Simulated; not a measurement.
# V_N in AlN (F-43m), charge +3, part 2 of 2

Aim: the structure, spin and electronic states of V_N in AlN (F-43m) with charge +3. The model is a cell of 64 host atoms with 1 N taken out.

Plane-wave PAW DFT, r2SCAN; relaxation and single points of a defect supercell at fixed charge in a uniform background.

So far: The starting structure; Relaxation, r2SCAN.

## Step 3: Single point

Level of this step: plane-wave PAW DFT, r2SCAN; single point of a charged defect supercell on the structure relaxed with r2SCAN; PAW set soft_1.

Defect states can disperse in a cell of this size, so the energy is taken again at a 2×2×2 shifted mesh, on the relaxed structure. This run also reports how far each state near the gap is spread, and the spin density at the nuclei.

The sampling is now a 2×2×2 shifted mesh.

Input file qp3_M2.point/input.yaml:

```yaml
crystal:
  checkpoint: "../qp3_M2.relax.run"
  host: checkpoint
total_charge: 3
basis:
  ecutwfc: 500
  xc_grid: 2
hamiltonian:
  xc: r2scan
  pseudopotentials: { kind: paw, paw: { folder: soft_1 } }
kpoints:
  mp_grid: { grid: [2, 2, 2], shift: [0.5, 0.5, 0.5] }
magnetization:
  spin_polarized: true
  initial_magnetization: 2
  spin_locking: { lock_magnetization: hard }
scf:
  occupations: { method: fermi_dirac, width: 0.01 }
  max_iter: 80
output:
  forces: true
  eigenvalues: true
  charged_corrections:
    epsilon: 4.64
    static_epsilon: 8.51
    defect_position: [0.375, 0.375, 0.375]
  eigenstates: { localisation: true }
  populations: true
  efg: {}
checkpoint:
  read: "../qp3_M2.relax.run"
  write: "../qp3_M2.point.run"
  compress: false
  write_wavefunctions: false
  write_every: 100000
```

On the command line:

```
> dft run input.yaml --threads 4 --pin off --max-ram 7536MiB --backend cpu --events-out ev --progress --plain --runs-dir out
```

Numbers of over 12 decimals in the logs are rounded to 6 here.

Log:

```text
[...]
Warning: the atoms were moved onto the symmetric positions of the space group found under crystal.symmetry.tolerance 1.0e-5 (fractional; [...]
[...]
Warning: checkpoint.read: the run can stay near the saved state's solution: 60 site(s) moved relative to the saved geometry (max |Δs| = 3.776e-6 fractional); [...]
crystal.checkpoint: the structure is that of <dir>, a `relax` run, at its step 9: its result, under r2scan at a charge of 3 e; 63 atoms read, 0 with a starting moment; crystal.structure_sha256 for this input is
[...]
Crystal: 63 atoms, lattice volume = 667.380 Å³
Basis set: ecut = 500 eV, 16879 PW (Γ), exchange–correlation on 128×128×128 points (8 copies of the dense FFT grid, shifted against one another)
Bands: 188, of which v1, the nominal top of the filled ones, is band 124 counted from 1 (123 counted from 0)
Symmetry: 2 space group operations
[...]
k-points: 3 of 8 (time reversal used)
[...]
Starting moments: Σ|m| = 2 μB on 63 of 63 sites; this step starts from the density that it was given
[...]
SCF iter  11: F=-29343.612038 eV  HF=-29343.612038 eV  |F-HF|=6.58e-9  |Δ(HF+E_count)|=   1.40e-8  Δρ=8.57e-7 (↑8.13e-7 ↓8.57e-7)  dr2=1.05e-8  dr2_τ=1.27e-10  dr2_m=2.41e-10  M=2.000 μB ∫|m|=2.165 μB  ethr=1.26e-11  ⟨swp⟩=2.0  Hψ=1897  notcnv=0
SCF 1 converged in 11 iterations: F = -29343.612038 eV  dr2 = 1.05e-8
[...]
this state was not tested for a lower state beside it, because the mixer in use, unlike msr1, does not test its closes by its own steps (another_mixer; see scf.mixing.algorithm and scf.lower_state_search)
SCF converged after 11 iterations
Magnetization: 2.0000 μB (125.0000 up, 123.0000 down)
Absolute magnetization: 2.1698 μB (∫|ρ↑−ρ↓|, with the PAW one-centre terms)
[...]
Per-site moments (μB) at R_I (Å): [(0.000320613, 0.778443), (0.000225381, 0.776379), (0.000225381, 0.776379), [... 60 left out ...]
Free energy (F): -29343.612038 eV
[...]
Internal energy: -29343.603437 eV  (E = F + TS)
E sigma→0 (E₀):  -29343.607737 eV
Entropy (-TS):   -0.008601 eV (-0.137 meV/atom)
Fermi energy:    6.819636 (↑ 9.085353, ↓ 6.454961) eV
[...]
--- Forces (eV/Å), atoms counted from 1 ---
  atom   1  Al    -0.00529710    -0.00369589     0.00529710
  atom   2  Al     0.06078490    -0.03043644    -0.01329059
  [... 3 atoms left out ...]
  atom   6  N     -0.00654156     0.01824266    -0.01511738
  atom   7  N      0.01511738     0.01824266     0.00654156
  [... 3 atoms left out ...]
  atom  11  Al    -0.04254503    -0.08399314     0.04254503
  [... 6 atoms left out ...]
  atom  18  Al    -0.04843591    -0.01505218     0.05446948
  [... 1 atom left out ...]
  atom  20  N      0.00621740     0.00114459     0.01760735
  [... 1 atom left out ...]
  atom  22  N      0.00920388    -0.00052810    -0.00493398
  [... 10 atoms left out ...]
  atom  33  Al    -0.05446948    -0.01505218     0.04843591
  [... 3 atoms left out ...]
  atom  37  N      0.00493398    -0.00052810    -0.00920388
  [... 14 atoms left out ...]
  atom  52  N     -0.01605022     0.01571074     0.01605022
  [... 3 atoms left out ...]
  atom  56  Al     0.00860762    -0.03763141    -0.00860762
  [... 7 atoms left out ...]
  max |Σ_I F_I| component: 1.28e-2 eV/Å
--- PAW observables at the nuclei: V_zz in 10²¹ V/m², potentials from the cell's mean, atoms counted from 1 ---
  [... 10 lines on atoms farther from the defect left out ...]
  atom   6  N  V_zz =    +0.725824   η = 0.6434   by run symmetry: allowed
            electrostatic potential = -516.155693 V   contact ρ = 1411.321238 e/Å³   contact ρ_s (e/Å³): all electrons +0.080189, valence +0.143702
  atom   7  N  V_zz =    +0.725824   η = 0.6434   by run symmetry: allowed
[...]
atom  11  Al V_zz =    +7.747146   η = 0.0155   by run symmetry: allowed
[...]
atom  18  Al V_zz =    +7.648464   η = 0.0071   by run symmetry: allowed
[...]
atom  20  N  V_zz =    +0.742477   η = 0.6734   by run symmetry: allowed
[...]
atom  22  N  V_zz =    +0.875812   η = 0.6659   by run symmetry: allowed
[...]
atom  33  Al V_zz =    +7.648464   η = 0.0071   by run symmetry: allowed
[...]
atom  37  N  V_zz =    +0.875812   η = 0.6659   by run symmetry: allowed
[...]
atom  52  N  V_zz =    +0.876278   η = 0.7106   by run symmetry: allowed
[...]
atom  56  Al V_zz =    +7.677745   η = 0.0156   by run symmetry: allowed
[...]
--- Charged-cell corrections in eV (Makov–Payne, q = +3.000 e, ε = 4.640 of the electrons, 8.510 with the ions) ---
[...]
E_corr1          = +4.534125  (monopole, q²α_M/2εL)
  F Makov-Payne    = n/a  (the rows are of the electrons' constant alone; dft place-levels tells what screens the charge)
[...]
--- Band table (eV; the first three rows and the last of 6) ---
[...]
[... further k-points left out ...]
--- Löwdin populations: 63 sites ---
  site symbol       q [e]    m [muB]
     0     Al      1.8599    -0.0053
     1     Al      1.8532    -0.0069
  [... 3 atoms left out ...]
     5      N      6.0063     0.0593
     6      N      6.0063     0.0593
  [... 3 atoms left out ...]
    10     Al      1.9260     0.1504
  [... 6 atoms left out ...]
    17     Al      1.9291     0.1529
  [... 1 atom left out ...]
    19      N      6.0091     0.0557
  [... 1 atom left out ...]
    21      N      6.0140     0.0446
  [... 10 atoms left out ...]
    32     Al      1.9291     0.1529
  [... 3 atoms left out ...]
    36      N      6.0140     0.0446
  [... 14 atoms left out ...]
    51      N      6.0121     0.0466
  [... 3 atoms left out ...]
    55     Al      1.9298     0.1518
  [... 7 atoms left out ...]
  spilling = 0.007786 (of n_electrons = 248.000000)
```

Run time: 94 s. Hardware: 4 threads of Arm Neoverse V2, shared host; peak memory 3.4 GiB.

In the SCF lines HF is the Harris–Foulkes energy and dr2 the Hartree energy of the density residual, in eV; the loop may stop once dr2 is under the threshold and the program's other checks hold. Hψ counts applications of the Hamiltonian.

Under r2SCAN at a 2×2×2 shifted mesh the largest force component on this structure is 0.09 eV/Å.

From eigenstates.tsv, first k-point; energies on the run's zero. The participation number counts the atoms that a state is spread over, of 63; bands count from 0.

| spin | band | energy (eV) | occupation | participation | largest share on | share |
| --- | --- | --- | --- | --- | --- | --- |
| down | 117 | 6.085 | 1.00 | 34.9 | N61 | 0.06 |
| down | 118 | 6.109 | 1.00 | 31.9 | N60 | 0.06 |
| down | 119 | 6.318 | 1.00 | 26.6 | N63 | 0.10 |
| down | 120 | 6.352 | 1.00 | 25.3 | N63 | 0.11 |
| down | 121 | 6.356 | 1.00 | 33.7 | N29 | 0.05 |
| down | 122 | 6.444 | 0.75 | 36.8 | N23 | 0.04 |
| down | 123 | 6.486 | 0.04 | 35.9 | N63 | 0.04 |
| down | 124 | 8.683 | 0.00 | 10.8 | Al18 | 0.15 |
| down | 125 | 11.211 | 0.00 | 42.4 | Al56 | 0.08 |
| down | 126 | 11.393 | 0.00 | 48.8 | Al18 | 0.05 |
| down | 127 | 11.397 | 0.00 | 48.2 | Al11 | 0.06 |
| up | 119 | 6.255 | 1.00 | 25.0 | N63 | 0.12 |
| up | 120 | 6.256 | 1.00 | 25.6 | N63 | 0.11 |
| up | 121 | 6.275 | 1.00 | 33.8 | N53 | 0.05 |
| up | 122 | 6.381 | 1.00 | 36.5 | N55 | 0.04 |
| up | 123 | 6.386 | 1.00 | 36.5 | N23 | 0.04 |
| up | 124 | 7.184 | 1.00 | 13.5 | Al18 | 0.13 |
| up | 125 | 10.993 | 0.00 | 17.2 | Al56 | 0.19 |
| up | 126 | 11.178 | 0.00 | 18.3 | Al11 | 0.17 |
| up | 127 | 11.182 | 0.00 | 18.8 | Al18 | 0.14 |
| up | 128 | 11.403 | 0.00 | 38.0 | Al56 | 0.09 |
| up | 129 | 11.713 | 0.00 | 39.8 | Al11 | 0.09 |

Valence electrons by atom (Löwdin), nearest atoms first, with the excess over far atoms of the same element, which can also hold differences between inequivalent host sites (the log counts sites from 0):

| atom | distance from the centre (Å) | electrons | excess |
| --- | --- | --- | --- |
| Al18 | 2.10 | 1.929 | 0.068 |
| Al33 | 2.11 | 1.929 | 0.068 |
| Al56 | 2.11 | 1.930 | 0.069 |
| Al11 | 2.12 | 1.926 | 0.065 |
| N20 | 3.08 | 6.009 | -0.003 |
| N22 | 3.08 | 6.014 | 0.002 |
| N6 | 3.08 | 6.006 | -0.005 |
| N52 | 3.09 | 6.012 | 0.000 |

The largest moments in the atoms' spheres: N7 0.04, N6 0.04, N45 0.04, N30 0.04, N36 0.04, N20 0.04 μB.

Contact couplings A = (2/3) μ0 ge μB gN μN ρs / (2S h), for each element's most abundant magnetic isotope:

| atom | isotope | distance from the centre (Å) | contact spin density (e/Å³) | A (MHz) |
| --- | --- | --- | --- | --- |
| Al18 | 27Al | 2.10 | 0.124 | 10.7 |
| Al33 | 27Al | 2.11 | 0.124 | 10.7 |
| Al11 | 27Al | 2.12 | 0.122 | 10.6 |
| Al56 | 27Al | 2.11 | 0.115 | 10.0 |
| Al4 | 27Al | 3.63 | -0.0587 | -5.1 |
| Al25 | 27Al | 5.68 | -0.0581 | -5.0 |
| Al42 | 27Al | 5.69 | -0.0581 | -5.0 |
| Al27 | 27Al | 3.63 | -0.0581 | -5.0 |
| Al43 | 27Al | 3.64 | -0.0581 | -5.0 |
| Al51 | 27Al | 5.67 | -0.0565 | -4.9 |

From the caveats of place-levels on the r2SCAN run of this state at a 2×2×2 shifted mesh, each cut to its opening words:

- charge +3 (2 μB): it parts from the run at its places by a charge that spreads by about 2.3 Å along one vector (1.5 Å or more is wide), by its potential at epsilon 4.64, taken [...]
- charge +3 (2 μB): its alignment with the host at atomic sites is doubtful: the mean over the far sites moves by +0.0643 eV from their farther parts to their nearer, more than [...]
- charge +3 (2 μB): its moments are held at its close (magnetization.spin_locking), by a field of 0.365 eV a Bohr magneton, and its energy and levels are of the state that this [...]
- charge +3 (2 μB): flagged: stability check not made

## Step 4: Summary of results

```json
{
 "charge": "+3",
 "total moment": "2.00 μB, locked in the input",
 "energy over the lowest state of this charge, uncorrected": "1.31 eV",
 "energy gained in the first finished relaxation of this state as set up": "2.83 eV, from the randomly displaced start",
 "largest displacement from the ideal sites": "0.22 Å",
 "atoms nearest to the centre": "Al 2.10, Al 2.11, Al 2.11, Al 2.12, N 3.08, N 3.08, N 3.08, N 3.09, N 3.09, N 3.09, N 3.09, N 3.09, N 3.09, N 3.09 Å",
 "states at the filling edge": "filled in part"
}
```

At charge +3 the cell relaxes by 2.83 eV from its start (a figure that depends in part on that start) in its first finished relaxation; after the last one (r2SCAN) atoms stand up to 0.22 Å from the ideal sites. place-levels (r2SCAN) holds charge +3 at 0 μB (lowest) and 2 μB (1.06 eV over the lowest), and puts (+3/+2) at 0.09 eV above the valence top, with a gap of 3.93 eV. Another run of this charge, with another spin or start, lies 1.31 eV lower under r2SCAN at a 2×2×2 shifted mesh, so this is not the ground state. The energy fell by 2.829 eV from the randomly displaced start; against the sites as typed, Al11 ends farthest off, by 0.22 Å, once the mean shift is taken out. Under r2SCAN at a 2×2×2 shifted mesh, some levels at the filling edge are filled in part, under a smearing of 0.01 eV. Under r2SCAN the spin or a carrier reads as spread out; as far as it is, those hyperfine couplings shrink as the cell grows and aren't those of a centre alone. What this leaves open: the images are only 8.7 Å apart; r2SCAN makes the gap too small and tends to spread out bound carriers.

[Logs are printed without paths, hosts, clocks, repeated set-up lines and the standing remarks that a program may print on its own settings, such as how far it seeks lower states.]

[Hosts, paths, dates, database ids (printed as entryN), source tags and the programs' standing remarks are cut or masked in the printed files.]

[A defect's name tells the site on which it was built; relaxed atoms can leave that site.]

[For some hosts the program warned that the k-mesh of the response run may be too coarse for force constants and the static dielectric constant; such warnings are not shown here.]
